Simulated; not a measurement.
**Collinear magnetic orders of MnCuAs**

Does MnCuAs prefer parallel or opposed moments?

Calculated with an electronic-structure code; PBE; plane-wave spin-polarised DFT, collinear, default PAW files, self-consistent single point.

In doubt: warnings of the run leave room for a lower electronic state (steps 2, 4), so energies may not be the lowest and differences between runs may mislead.

## 1. Starting point

Symmetry: P4/nmm, No. 129, tetragonal system. The conventional cell has a = 3.699 Å, b = 3.699 Å, c = 6.408 Å, α = 90.00°, β = 90.00°, γ = 90.00°. Mn has 5 As at 2.49 to 2.64 Å and 4 Cu at 2.84 Å nearest. Nearest to Cu lie 4 As at 2.56 Å and 4 Cu at 2.62 Å and 4 Mn at 2.84 Å. Nearest to As lie 5 Mn at 2.49 to 2.64 Å and 4 Cu at 2.56 Å. Farther neighbours are not listed.

## 2. Run 1 (ferro ++)

A self-consistent run from these starting moments shows which magnetic state they lead to.

All moments start parallel, the simplest order.

input.yaml

```yaml
crystal:
  lattice:
    - [3.699491, 0.0, 0.0]
    - [0.0, 3.699491, 0.0]
    - [0.0, 0.0, 6.408422]
  atoms:
    - { symbol: Mn, position: [0.0, 0.5, 0.16402], spin: 3.5 }
    - { symbol: Mn, position: [0.5, 0.0, 0.83598], spin: 3.5 }
    - { symbol: Cu, position: [0.0, 0.0, 0.5] }
    - { symbol: Cu, position: [0.5, 0.5, 0.5] }
    - { symbol: As, position: [0.0, 0.5, 0.776246] }
    - { symbol: As, position: [0.5, 0.0, 0.223754] }
magnetization:
  spin_polarized: true
kpoints:
  mp_grid: { grid: [10, 10, 6] }
hamiltonian:
  xc: pbe
scf:
  occupations: { method: fermi_dirac, width: 0.1 }
checkpoint:
  write: ground.run
  compress: false
  write_wavefunctions: false
  write_every: 100000
```

Command:

```bash
dft run input.yaml --threads 4 --pin off --max-ram 8192MiB --backend cpu --events-out ev --progress --plain --runs-dir out
```

Numbers of over 12 decimals in the logs are rounded to 6 here.

Log:

```text
Engine: dft, aarch64-unknown-linux-gnu
Pseudopotentials: kind: paw
Pseudopotential: Mn, paw, valence charge 15, recommended cutoff 420 eV (normal), Mn.paw
Pseudopotential: Cu, paw, valence charge 19, recommended cutoff 420 eV (normal), Cu.paw
Pseudopotential: As, paw, valence charge 15, recommended cutoff 420 eV (normal), As.paw
Functional definition: PBE
  parameter kappa = 0.804
  parameter beta = 0.066725
  exchange = pbe_x(kappa = kappa, mu = beta*pi^2/3)
  correlation = pbe_c(beta = beta)
Crystal: 6 atoms, lattice volume = 87.707 Å³
Basis set: ecut = 420 eV, 1717 PW (Γ)
Bands: 63, of which v1, the nominal top of the filled ones, is band 49 counted from 1 (48 counted from 0)
Symmetry: 16 space group operations
Space group: P4/nmm (ITA 129), of the structure as read, at distance tolerance 4.4e-5 Å
Magnetic group: BNS 129.411 (UNI 1071), of the structure as read, at distance tolerance 4.4e-5 Å
k-points: 84 of 600
Non-local potential: Mn, projectors of the file, l = 0: 3, l = 1: 2, l = 2: 3, l = 3: 1
Non-local potential: Cu, projectors of the file, l = 0: 3, l = 1: 2, l = 2: 3, l = 3: 1
Non-local potential: As, projectors of the file, l = 0: 2, l = 1: 2, l = 2: 3, l = 3: 1
PAW form: soft (Blöchl's): semilocal exchange-correlation on the pseudo side does not see the compensation charge
PAW one-centre angular grid: Mn, 590 points (default); XC on 64 Gauss nodes
PAW one-centre angular grid: Cu, 590 points (default); XC on 64 Gauss nodes
PAW one-centre angular grid: As, 590 points (default); XC on 64 Gauss nodes
Initial density: superposition of atomic densities (chi_scale 0.1, normalization cell)
Starting moments: Σ|m| = 7 μB on 2 of 6 sites
Initial wavefunctions: pseudopotential atomic-orbital guess
Functional: x = pbe(κ = 0.804, μ = 0.219515), c = pbe(β = 0.066725)
SCF iter   1: F=—  HF=-30761.538383 eV  |F-HF|=—  |Δ(HF+E_count)|=         —  Δρ=1.26e-1 (↑1.05e-1 ↓1.26e-1)  dr2=4.07e1  dr2_m=3.88e-1  M=7.364 μB ∫|m|=7.642 μB  β_m=0.30  ethr=3.10e-3  ⟨swp⟩=5.0  Hψ=32553  notcnv=0  defer=71
Mixer restart at iter 1: flushing history
preconditioner: auto → Kerker (q_TF=auto, 2.779 Å⁻¹)  [metal: Δε(μ)=0.008 eV  Ē_g=7.494 eV  σ=0.100 eV  W_gap=0.02  n_scr=36 (ndim 8)  ℏωp=26.9 eV  f_vac=0.000  D(μ)=5.41/eV (n_scr^D=46)]
spin=Collinear: Kerker preconditioning applied to the charge; magnetization (m = ρ↑ − ρ↓) channel mixes plain (no charge-response kernel on spin).
SCF iter   2: F=—  HF=-30760.976452 eV  |F-HF|=—  |Δ(HF+E_count)|=   5.62e-1  Δρ=3.54e-2 (↑3.42e-2 ↓3.54e-2)  dr2=1.22e0  dr2_m=1.64e-1  M=7.316 μB ∫|m|=7.641 μB  β_m=0.27  ethr=3.10e-3  ⟨swp⟩=3.1  Hψ=26687  notcnv=0  defer=378
SCF iter   3: F=—  HF=-30760.066950 eV  |F-HF|=—  |Δ(HF+E_count)|=   9.10e-1  Δρ=1.99e-2 (↑1.99e-2 ↓1.66e-2)  dr2=1.20e0  dr2_m=1.13e-1  M=7.315 μB ∫|m|=7.651 μB  β_m=0.41  ethr=1.25e-3  ⟨swp⟩=2.2  Hψ=22472  notcnv=0  defer=464
SCF iter   4: F=—  HF=-30760.304899 eV  |F-HF|=—  |Δ(HF+E_count)|=   2.38e-1  Δρ=1.03e-2 (↑9.37e-3 ↓1.03e-2)  dr2=6.72e-1  dr2_m=4.52e-3  M=7.203 μB ∫|m|=7.594 μB  β_m=0.51  ethr=1.23e-3  ⟨swp⟩=2.1  Hψ=14872  notcnv=0  defer=464
SCF iter   5: F=—  HF=-30760.349720 eV  |F-HF|=—  |Δ(HF+E_count)|=   4.48e-2  Δρ=4.14e-3 (↑3.04e-3 ↓4.14e-3)  dr2=1.04e-1  dr2_m=2.77e-3  M=7.131 μB ∫|m|=7.554 μB  β_m=0.75  ethr=6.85e-4  ⟨swp⟩=2.0  Hψ=13506  notcnv=0  defer=466
SCF iter   6: F=—  HF=-30760.345099 eV  |F-HF|=—  |Δ(HF+E_count)|=         —  Δρ=2.78e-3 (↑1.63e-3 ↓2.78e-3)  dr2=9.20e-3  dr2_m=7.89e-4  M=7.129 μB ∫|m|=7.560 μB  β_m=0.75  ethr=1.06e-4  ⟨swp⟩=2.0  Hψ=15509  notcnv=0  defer=469
Mixer restart at iter 6: flushing history
SCF iter   7: F=—  HF=-30760.348553 eV  |F-HF|=—  |Δ(HF+E_count)|=   3.45e-3  Δρ=2.45e-3 (↑2.45e-3 ↓2.44e-3)  dr2=1.22e-2  dr2_m=6.31e-4  M=7.148 μB ∫|m|=7.578 μB  β_m=0.75  ethr=9.39e-6  ⟨swp⟩=2.0  Hψ=21249  notcnv=0  defer=469
SCF iter   8: F=—  HF=-30760.346424 eV  |F-HF|=—  |Δ(HF+E_count)|=   2.13e-3  Δρ=1.69e-3 (↑1.28e-3 ↓1.69e-3)  dr2=4.33e-3  dr2_m=2.77e-4  M=7.151 μB ∫|m|=7.582 μB  β_m=0.69  ethr=9.39e-6  ⟨swp⟩=2.0  Hψ=19472  notcnv=0  defer=469
SCF iter   9: F=—  HF=-30760.345780 eV  |F-HF|=—  |Δ(HF+E_count)|=   6.45e-4  Δρ=3.53e-4 (↑1.25e-4 ↓3.53e-4)  dr2=2.22e-4  dr2_m=1.96e-5  M=7.156 μB ∫|m|=7.586 μB  β_m=0.67  ethr=4.42e-6  ⟨swp⟩=2.0  Hψ=13354  notcnv=0  defer=469
SCF iter  10: F=—  HF=-30760.345713 eV  |F-HF|=—  |Δ(HF+E_count)|=   6.67e-5  Δρ=2.22e-4 (↑2.22e-4 ↓1.26e-4)  dr2=9.60e-5  dr2_m=9.33e-6  M=7.159 μB ∫|m|=7.589 μB  β_m=0.70  ethr=2.27e-7  ⟨swp⟩=2.0  Hψ=16785  notcnv=0  defer=469
SCF iter  11: F=—  HF=-30760.345704 eV  |F-HF|=—  |Δ(HF+E_count)|=   8.41e-6  Δρ=7.03e-5 (↑7.00e-5 ↓7.03e-5)  dr2=2.56e-5  dr2_m=5.85e-8  M=7.158 μB ∫|m|=7.588 μB  β_m=0.63  ethr=9.80e-8  ⟨swp⟩=1.8  Hψ=11276  notcnv=0  defer=469
SCF iter  12: F=—  HF=-30760.345699 eV  |F-HF|=—  |Δ(HF+E_count)|=   5.06e-6  Δρ=4.22e-5 (↑4.22e-5 ↓2.46e-5)  dr2=7.74e-6  dr2_m=1.24e-7  M=7.158 μB ∫|m|=7.589 μB  β_m=0.61  ethr=2.62e-8  ⟨swp⟩=2.1  Hψ=15011  notcnv=0  defer=469
SCF iter  13: F=—  HF=-30760.345699 eV  |F-HF|=—  |Δ(HF+E_count)|=   5.20e-7  Δρ=1.29e-5 (↑9.23e-6 ↓1.29e-5)  dr2=6.17e-7  dr2_m=1.06e-8  M=7.158 μB ∫|m|=7.588 μB  β_m=0.81  ethr=7.90e-9  ⟨swp⟩=1.6  Hψ=10899  notcnv=0  defer=469
SCF iter  14: F=—  HF=-30760.345699 eV  |F-HF|=—  |Δ(HF+E_count)|=   1.14e-7  Δρ=9.81e-6 (↑8.81e-6 ↓9.81e-6)  dr2=3.24e-7  dr2_m=4.32e-10  M=7.158 μB ∫|m|=7.588 μB  β_m=0.90  ethr=6.30e-10  ⟨swp⟩=2.0  Hψ=13254  notcnv=0  defer=469
SCF iter  15: F=-30760.345699 eV  HF=-30760.345699 eV  |F-HF|=4.96e-8  |Δ(HF+E_count)|=   2.50e-8  Δρ=6.46e-6 (↑2.42e-6 ↓6.46e-6)  dr2=5.93e-8  dr2_m=4.24e-9  M=7.158 μB ∫|m|=7.588 μB  ethr=1.02e-10  ⟨swp⟩=1.8  Hψ=22597  notcnv=0
SCF 1 converged in 15 iterations: F = -30760.345699 eV  dr2 = 5.93e-8
  greatest PAW one-centre occupation: 1.002 electrons in one spin orbital (limit 2), on the Mn atom at site 1 (counted from 0), in its partial waves of l = 1
WARN: an SCF from antiferromagnetic starting moments (-3.50, 3.50, 0.00, 0.00, 0.00, 0.00 Bohr magnetons, atom by atom) was not made, by what the run has read of turns of its moments that order reads lower: the deck asks for what bars it, or types moments that do (magnetization.spin_polarized, in the input reference, names some of the keys), or the run goes by scf.lower_state_search: light, the default, which as a rule tries one only behind a close that has lost an order of both signs, or on which an open d or half-filled 4f shell of a PAW file has lost a moment that was set nearer to Hund's than to what is left; [rest of the remark cut]
SCF converged after 15 iterations
Magnetization: 7.1577 μB (52.5789 up, 45.4211 down)
Absolute magnetization: 7.5949 μB (∫|ρ↑−ρ↓|, with the PAW one-centre terms)
Spin contamination: 0.2980 ħ² per cell (⟨S²⟩ above its minimum at these occupations)
Per-site moments (μB) at R_I (Å): [(3.372719, 1.025071), (3.372719, 1.025071), (0.036485, 1.056155), (0.036485, 1.056155), (-0.026265, 1.025071), (-0.026265, 1.025071)]
Free energy (F): -30760.345699 eV
Harris-Foulkes:  -30760.345699 eV  (|F-HF|=4.96e-8)
Internal energy: -30760.223438 eV  (E = F + TS)
E sigma→0 (E₀):  -30760.284568 eV
Entropy (-TS):   -0.122261 eV (-20.377 meV/atom)
Fermi energy:    15.376416 eV
--- Per-component energies (eV) ---
  E_band       = -1597.137285
  E_kinetic    = 1414.930482
  E_local      = -16235.963497  (includes V_loc(G=0)·N_el)
  E_nonlocal   = -56.578850
  E_hartree    = 7511.693073
  E_xc         = -562.710055
  E_vxc        = -677.970240  (∫ρ·V_xc dr)
  E_paw        = -9613.123085  (= ΣΔE_a)
  E_vpaw       = -1064.963949  (= ΣTr[D̂ρ^β])
  E_aug_tail   = 0.000504  (compensation charges beyond the density's cutoff)
  E_ewald      = -13218.472009
  E_smearing   = -0.122261  (= −TS)
  E_closure    = -0.000000  (closes the sum)
  Σ components = -30760.345699   (vs F -30760.345699, Δ=0.00e0)
```

Run time: 19 s. Hardware: 4 threads of Arm Neoverse V2, shared host; peak memory 0.93 GiB.

Site moment by atom:

```tsv
atom	site moment (μB)
Mn1	3.37
Mn2	3.37
Cu3	0.04
Cu4	0.04
As5	-0.03
As6	-0.03
```

The run ends ferromagnetic, with moments up to 3.37 μB.

## 3. Order 2, typed as antiferro +−

Opposed moments come next; the k mesh has the same density, so that energies compare.

Changes to input.yaml since step 2:

```diff
@@ -7,3 +7,3 @@
     - { symbol: Mn, position: [0.0, 0.5, 0.16402], spin: 3.5 }
-    - { symbol: Mn, position: [0.5, 0.0, 0.83598], spin: 3.5 }
+    - { symbol: Mn, position: [0.5, 0.0, 0.83598], spin: -3.5 }
     - { symbol: Cu, position: [0.0, 0.0, 0.5] }
```

Log:

```text
[...]
Crystal: 6 atoms, lattice volume = 87.707 Å³
Basis set: ecut = 420 eV, 1717 PW (Γ)
Bands: 63, of which v1, the nominal top of the filled ones, is band 49 counted from 1 (48 counted from 0)
Symmetry: 8 space group operations
[...]
k-points: 84 of 600 (time reversal used)
[...]
Starting moments: Σ|m| = 7 μB on 2 of 6 sites
Starting magnetic order: antiferromagnet; an inversion exchanges its spin sublattices: spin-degenerate at every k-point
[...]
SCF iter   1: F=—  HF=-30761.762707 eV  |F-HF|=—  |Δ(HF+E_count)|=         —  Δρ=1.10e-1 (↑1.10e-1 ↓1.10e-1)  dr2=3.64e1  dr2_m=2.33e-1  M=-0.000 μB ∫|m|=7.461 μB  β_m=0.30  ethr=3.10e-3  ⟨swp⟩=4.8  Hψ=32849  notcnv=0  defer=140
[...]
SCF iter  14: F=-30760.640534 eV  HF=-30760.640534 eV  |F-HF|=2.50e-8  |Δ(HF+E_count)|=   1.67e-9  Δρ=2.87e-6 (↑2.57e-6 ↓2.87e-6)  dr2=2.62e-8  dr2_m=1.15e-10  M=-0.000 μB ∫|m|=7.572 μB  ethr=2.13e-11  ⟨swp⟩=1.9  Hψ=26444  notcnv=0
SCF 1 converged in 14 iterations: F = -30760.640534 eV  dr2 = 2.62e-8
[...]
SCF converged after 14 iterations
Magnetization: -0.0000 μB (49.0000 up, 49.0000 down)
Absolute magnetization: 7.6363 μB (∫|ρ↑−ρ↓|, with the PAW one-centre terms)
[...]
Per-site moments (μB) at R_I (Å): [(3.366005, 1.025071), (-3.366020, 1.025071), (-2.7679467315176775e-7, 1.056155), (-2.7679467280916024e-7, 1.056155), (0.0045611, 1.025071), (-0.00455818, 1.025071)]
Free energy (F): -30760.640534 eV
[...]
Internal energy: -30760.563928 eV  (E = F + TS)
E sigma→0 (E₀):  -30760.602231 eV
Entropy (-TS):   -0.076607 eV (-12.768 meV/atom)
Fermi energy:    15.525830 eV
[...]
```

Wall time 32 s (4 threads); peak memory 0.9 GiB.

Site moment by atom:

```tsv
atom	site moment (μB)
Mn1	3.37
Mn2	-3.37
Cu3	0.00
Cu4	0.00
As5	0.00
As6	0.00
```

The run ends antiferromagnetic, with moments up to 3.37 μB, 49.1 meV an atom below the first run in free energy.

## 4. Order 3, typed as antiferro q=(0,0,1/2) +−+−

Wavevectors q are in fractions of the reciprocal vectors of the first cell as typed.

This order needs a doubled cell of 12 atoms.

input.yaml, the sections that differ from step 3:

```yaml
crystal:
  lattice:
    - [3.699491, 0.0, 0.0]
    - [0.0, 3.699491, 0.0]
    - [0.0, 0.0, 12.816844]
  atoms:
    - { symbol: Mn, position: [0.0, 0.5, 0.08201], spin: 3.5 }
    - { symbol: Mn, position: [0.0, 0.5, 0.58201], spin: -3.5 }
    - { symbol: Mn, position: [0.5, 0.0, 0.41799], spin: 3.5 }
    - { symbol: Mn, position: [0.5, 0.0, 0.91799], spin: -3.5 }
    - { symbol: Cu, position: [0.0, 0.0, 0.25] }
    - { symbol: Cu, position: [0.0, 0.0, 0.75] }
    - { symbol: Cu, position: [0.5, 0.5, 0.25] }
    - { symbol: Cu, position: [0.5, 0.5, 0.75] }
    - { symbol: As, position: [0.0, 0.5, 0.388123] }
    - { symbol: As, position: [0.0, 0.5, 0.888123] }
    - { symbol: As, position: [0.5, 0.0, 0.111877] }
    - { symbol: As, position: [0.5, 0.0, 0.611877] }
kpoints:
  mp_grid: { grid: [10, 10, 3] }
# magnetization, hamiltonian, scf, checkpoint: as in step 3
```

Log:

```text
[...]
Crystal: 12 atoms, lattice volume = 175.414 Å³
Basis set: ecut = 420 eV, 3427 PW (Γ)
Bands: 126, of which v1, the nominal top of the filled ones, is band 98 counted from 1 (97 counted from 0)
Symmetry: 16 space group operations
[...]
k-points: 42 of 300
[...]
Starting moments: Σ|m| = 14 μB on 4 of 12 sites
[...]
Free energy (F): -61521.160112 eV
[...]
Internal energy: -61520.981044 eV  (E = F + TS)
E sigma→0 (E₀):  -61521.070578 eV
Entropy (-TS):   -0.179068 eV (-14.922 meV/atom)
Fermi energy:    15.520149 eV
[...]
[key lines of the parts left out:]
SCF converged after 13 iterations
Magnetization: 0.0000 μB (98.0000 up, 98.0000 down)
```

Wall time 31 s (4 threads); peak memory 1.6 GiB.

Site moment by atom:

```tsv
atom	site moment (μB)
Mn1	3.38
Mn2	-3.38
Mn3	3.38
Mn4	-3.38
Cu5	0.04
Cu6	-0.04
Cu7	0.04
Cu8	-0.04
As9	0.02
As10	-0.02
As11	0.02
As12	-0.02
```

The run ends antiferromagnetic, with moments up to 3.38 μB, 39.1 meV an atom below the first run in free energy.

[end of part 1 of 2]

[Logs and program files are shortened in this print: banners, set-up blocks, solver, clock and traceback lines can be left out without a mark of their own.]

[Logs are printed without paths, hosts, clocks, repeated set-up lines and the standing remarks that a program may print on its own settings, such as how far it seeks lower states.]

[Hosts, paths, dates, database ids (printed as entryN), source tags and the programs' standing remarks are cut or masked in the printed files.]

[Where a cell is said to come from a database of computed structures, the database is the Materials Project.]
